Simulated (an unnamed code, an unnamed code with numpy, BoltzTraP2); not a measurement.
# ZnCdS2: deformation potentials from strained cells, part 2 of 2

Aim: how do the band edges of ZnCdS2 move and split under small strains? The cell was relaxed beforehand at this level; its volume lies 2.5 % under that of the starting entry.

unnamed code; DFT PBEsol, scalar-relativistic, plane waves, PAW.

So far. Step 5 (Strained cell: uniform, -0.5 %): The pressure is 1.08 GPa.

### 8. Strained cell: along z, +0.5 %

A stretch along z gives the potentials and stresses for that axis.

The cell differs from the one that the last finished run ended in (a 3.908 → 3.928 Å, c 5.654 → 5.683 Å).

input.yaml

```yaml
crystal:
  lattice:
    - [3.9275049747, 0.0, 0.0]
    - [0.0, 3.9275049747, 0.0]
    - [0.0, 0.0, 5.6826824137]
  atoms:
    - { symbol: Zn, position: [0.0, 0.0, 0.5] }
    - { symbol: Cd, position: [0.5, 0.5, 0.0] }
    - { symbol: S, position: [0.5, 0.0, 0.2753819917] }
    - { symbol: S, position: [0.0, 0.5, 0.7246180083] }
kpoints:
  mp_grid: { grid: [6, 6, 4] }
hamiltonian:
  xc: pbesol
scf:
  occupations: { method: gaussian, width: 0.01 }
  n_extra_bands: 8
output:
  forces: true
  stress: true
  eigenvalues: true
  eigenstates: { kpoints: [[0.0, 0.0, 0.0], [0.0, 0.0, 0.0]] }
  write_potential: true
  volumetric_format: npy
relax:
  adjacent_minimum: "off"
  f_tol: 0.002
  max_steps: 30
```

Run with:

```
$ dft run input.yaml --threads 2 --pin off --max-ram 5120MiB --backend cpu --events-out ev --progress --plain --runs-dir out
```

Numbers of over 12 decimals in the logs are rounded to 6 here.

What it wrote:

```text
[...]
Crystal: 4 atoms, lattice volume = 87.657 Å³
Basis set: ecut = 420 eV, 1723 PW (Γ), exchange–correlation on 54×54×80 points (8 copies of the dense FFT grid, shifted against one another)
Bands: 30, of which v1, the nominal top of the filled ones, is band 22 counted from 1 (21 counted from 0)
Symmetry: 8 space group operations
[...]
k-point 29: bands = [... 18 lower, 3.8951, 3.9601, 3.9601, 4.0917, 11.9154, 11.9154, 11.9966, 12.3766, ... 4 higher]
--- Relaxed structure (2 steps of the walk, 2 accepted, 0 SCFs on fresh bases) ---
  F+E_penalty+E_count = -13237.59730284 eV   max|allowed force component| = 1.316e-3 eV/Å
  atoms:
    - { symbol: Zn, position: [0, 0.0, 0.5] }
    - { symbol: Cd, position: [0.5, 0.5, 0.0] }
    - { symbol: S, position: [0.5, 0.0, 0.275289] }
    - { symbol: S, position: [0, 0.5, 0.724711] }
[key lines of the parts left out:]
SCF converged after 4 iterations
Free energy (F): -13237.597303 eV
Fermi energy:    7.251950 eV
P = ⅓ Tr σ = -0.3480 GPa (-3.480 kbar)
```

The job ended after 8.9 s (2 threads of Arm Neoverse V2, shared host; peak memory 0.37 GiB; 17 s of CPU time).

From the run's Fermi level; bands 1 to 22 are filled. Levels at the listed points:

| k1 | k2 | k3 | band 20 (eV) | band 21 (eV) | band 22 (eV) | band 23 (eV) | band 24 (eV) | band 25 (eV) |
| --- | --- | --- | --- | --- | --- | --- | --- | --- |
| 0 | 0 | 0 | -0.8685 | -0.6777 | -0.6777 | 0.6776 | 2.734 | 3.433 |
| 0 | 0 | 0 | -0.8685 | -0.6777 | -0.6777 | 0.6776 | 2.734 | 3.433 |

### 9. Strained cell: along z, -0.5 %

The opposite sign, so that central differences cancel the even orders.

The cell differs from the one that the last finished run ended in (c 5.683 → 5.626 Å).

Changes to input.yaml since step 8:

```diff
@@ -4,3 +4,3 @@
     - [0.0, 3.9275049747, 0.0]
-    - [0.0, 0.0, 5.6826824137]
+    - [0.0, 0.0, 5.6261383101]
   atoms:
```

What it wrote:

```text
[...]
Crystal: 4 atoms, lattice volume = 86.785 Å³
Basis set: ecut = 420 eV, 1715 PW (Γ), exchange–correlation on 54×54×80 points (8 copies of the dense FFT grid, shifted against one another)
Bands: 30, of which v1, the nominal top of the filled ones, is band 22 counted from 1 (21 counted from 0)
Symmetry: 8 space group operations
[...]
k-point 29: bands = [... 18 lower, 3.9948, 4.0457, 4.0457, 4.2090, 12.0882, 12.0882, 12.2129, 12.5984, ... 4 higher]
--- Relaxed structure (2 steps of the walk, 2 accepted, 0 SCFs on fresh bases) ---
  F+E_penalty+E_count = -13237.59741198 eV   max|allowed force component| = 1.473e-3 eV/Å
  atoms:
    - { symbol: Zn, position: [0, 0.0, 0.500000] }
    - { symbol: Cd, position: [0.5, 0.5, 0] }
    - { symbol: S, position: [0.5, 0.0, 0.275484] }
    - { symbol: S, position: [0, 0.5, 0.724516] }
[key lines of the parts left out:]
SCF converged after 4 iterations
Free energy (F): -13237.597412 eV
Fermi energy:    7.401941 eV
P = ⅓ Tr σ = 0.3613 GPa (3.613 kbar)
```

Run time: 8.9 s. Hardware: 2 threads; peak memory 0.37 GiB.

From the run's Fermi level; bands 1 to 22 are filled. Levels at the listed points:

| k1 | k2 | k3 | band 20 (eV) | band 21 (eV) | band 22 (eV) | band 23 (eV) | band 24 (eV) | band 25 (eV) |
| --- | --- | --- | --- | --- | --- | --- | --- | --- |
| 0 | 0 | 0 | -0.8631 | -0.6982 | -0.6982 | 0.6982 | 2.682 | 3.366 |
| 0 | 0 | 0 | -0.8631 | -0.6982 | -0.6982 | 0.6982 | 2.682 | 3.366 |

### 10. Deformation potentials

Levels of different cells share no zero. Differences between bands need none; single edges are taken against the potential at the nuclei and a deep semicore band.

This step: DFT PBEsol, scalar-relativistic, plane waves, PAW (unnamed code with numpy post-processing).

Numbers from this step:

```
modulus for uniform scaling (Voigt)     : 69.5 GPa
conduction volume potential             : -5.166 eV, from the deepest semicore band
valence volume potential                : -2.292 eV, from the deepest semicore band
longitudinal constants                  : 108.2, 108.2, 92.4 GPa, along x, y and z of the run's Cartesian frame, ions relaxed
effective acoustic potentials           : 5.11, 2.76 eV, electrons and holes, as the scattering model takes them: the volume part, with a shear part where a uniaxial potential or b and d were obtained; below cubic symmetry the r.m.s. over the strain directions that were run, each counted once
bulk modulus                            : 69.4 GPa
volume deformation potential of the gap : -2.875 eV, dE_gap/dlnV
pressure coefficient of the gap         : 40.2 meV/GPa
```

Central differences at +-0.005; hydro per unit volume strain; mean over a degenerate set; potential at the nuclei: smooth potential under a Gaussian of 0.2 Å, mean over atoms; neither reference gives absolute potentials. Deformation, by row:

| strain | band | point | kx (Å⁻¹) | ky (Å⁻¹) | kz (Å⁻¹) | dE/d(strain), from the electrostatic potential at the nuclei (eV) | the same from the deepest semicore band (eV) | lowest branch less the mean (eV) | highest branch less the mean (eV) |
| --- | --- | --- | --- | --- | --- | --- | --- | --- | --- |
| hydro | conduction | Γ | 0 | 0 | 0 | -5.637 | -5.166 | - | - |
| hydro | valence | Γ | 0 | 0 | 0 | -2.762 | -2.292 | 0 | 0 |
| xx | conduction | Γ | 0 | 0 | 0 | -5.552 | -5.281 | - | - |
| xx | valence | Γ | 0 | 0 | 0 | -3.296 | -3.025 | -2.316 | 2.316 |
| zz | conduction | Γ | 0 | 0 | 0 | -5.798 | -4.932 | - | - |
| zz | valence | Γ | 0 | 0 | 0 | -1.691 | -0.825 | 0 | 0 |

One per cent more volume, by uniform scaling, moves the gap of 1.38 eV by -29 meV.

### 11. Results

```json
{
 "modulus for uniform scaling (Voigt)": "69.5 GPa",
 "conduction volume potential": "-5.166 eV, from the deepest semicore band",
 "valence volume potential": "-2.292 eV, from the deepest semicore band",
 "longitudinal constants": "108.2, 108.2, 92.4 GPa, along x, y and z of the run's Cartesian frame, ions relaxed",
 "effective acoustic potentials": "5.11, 2.76 eV, electrons and holes, as the scattering model takes them: the volume part, with a shear part where a uniaxial potential or b and d were obtained; below cubic symmetry the r.m.s. over the strain directions that were run, each counted once",
 "bulk modulus": "69.4 GPa",
 "volume deformation potential of the gap": "-2.875 eV, dE_gap/dlnV",
 "pressure coefficient of the gap": "40.2 meV/GPa"
}
```

The gap changes by -2.88 eV per unit of uniform volume strain, and by 40 meV per GPa of hydrostatic pressure. Uniform shrinking of the cell opens the gap. Differences between bands need no reference. Shifts of a single edge depend on the reference, and neither one used here is absolute. Spin–orbit coupling is left out, which can shift and split bands of the heavier elements.

[Launcher and loader lines and one remark on files are left out of these logs.]

[Logs are printed without paths, hosts, clocks, repeated set-up lines and the standing remarks that a program may print on its own settings, such as how far it seeks lower states.]

[Hosts, paths, dates, database ids (printed as entryN), source tags and the programs' standing remarks are cut or masked in the printed files.]
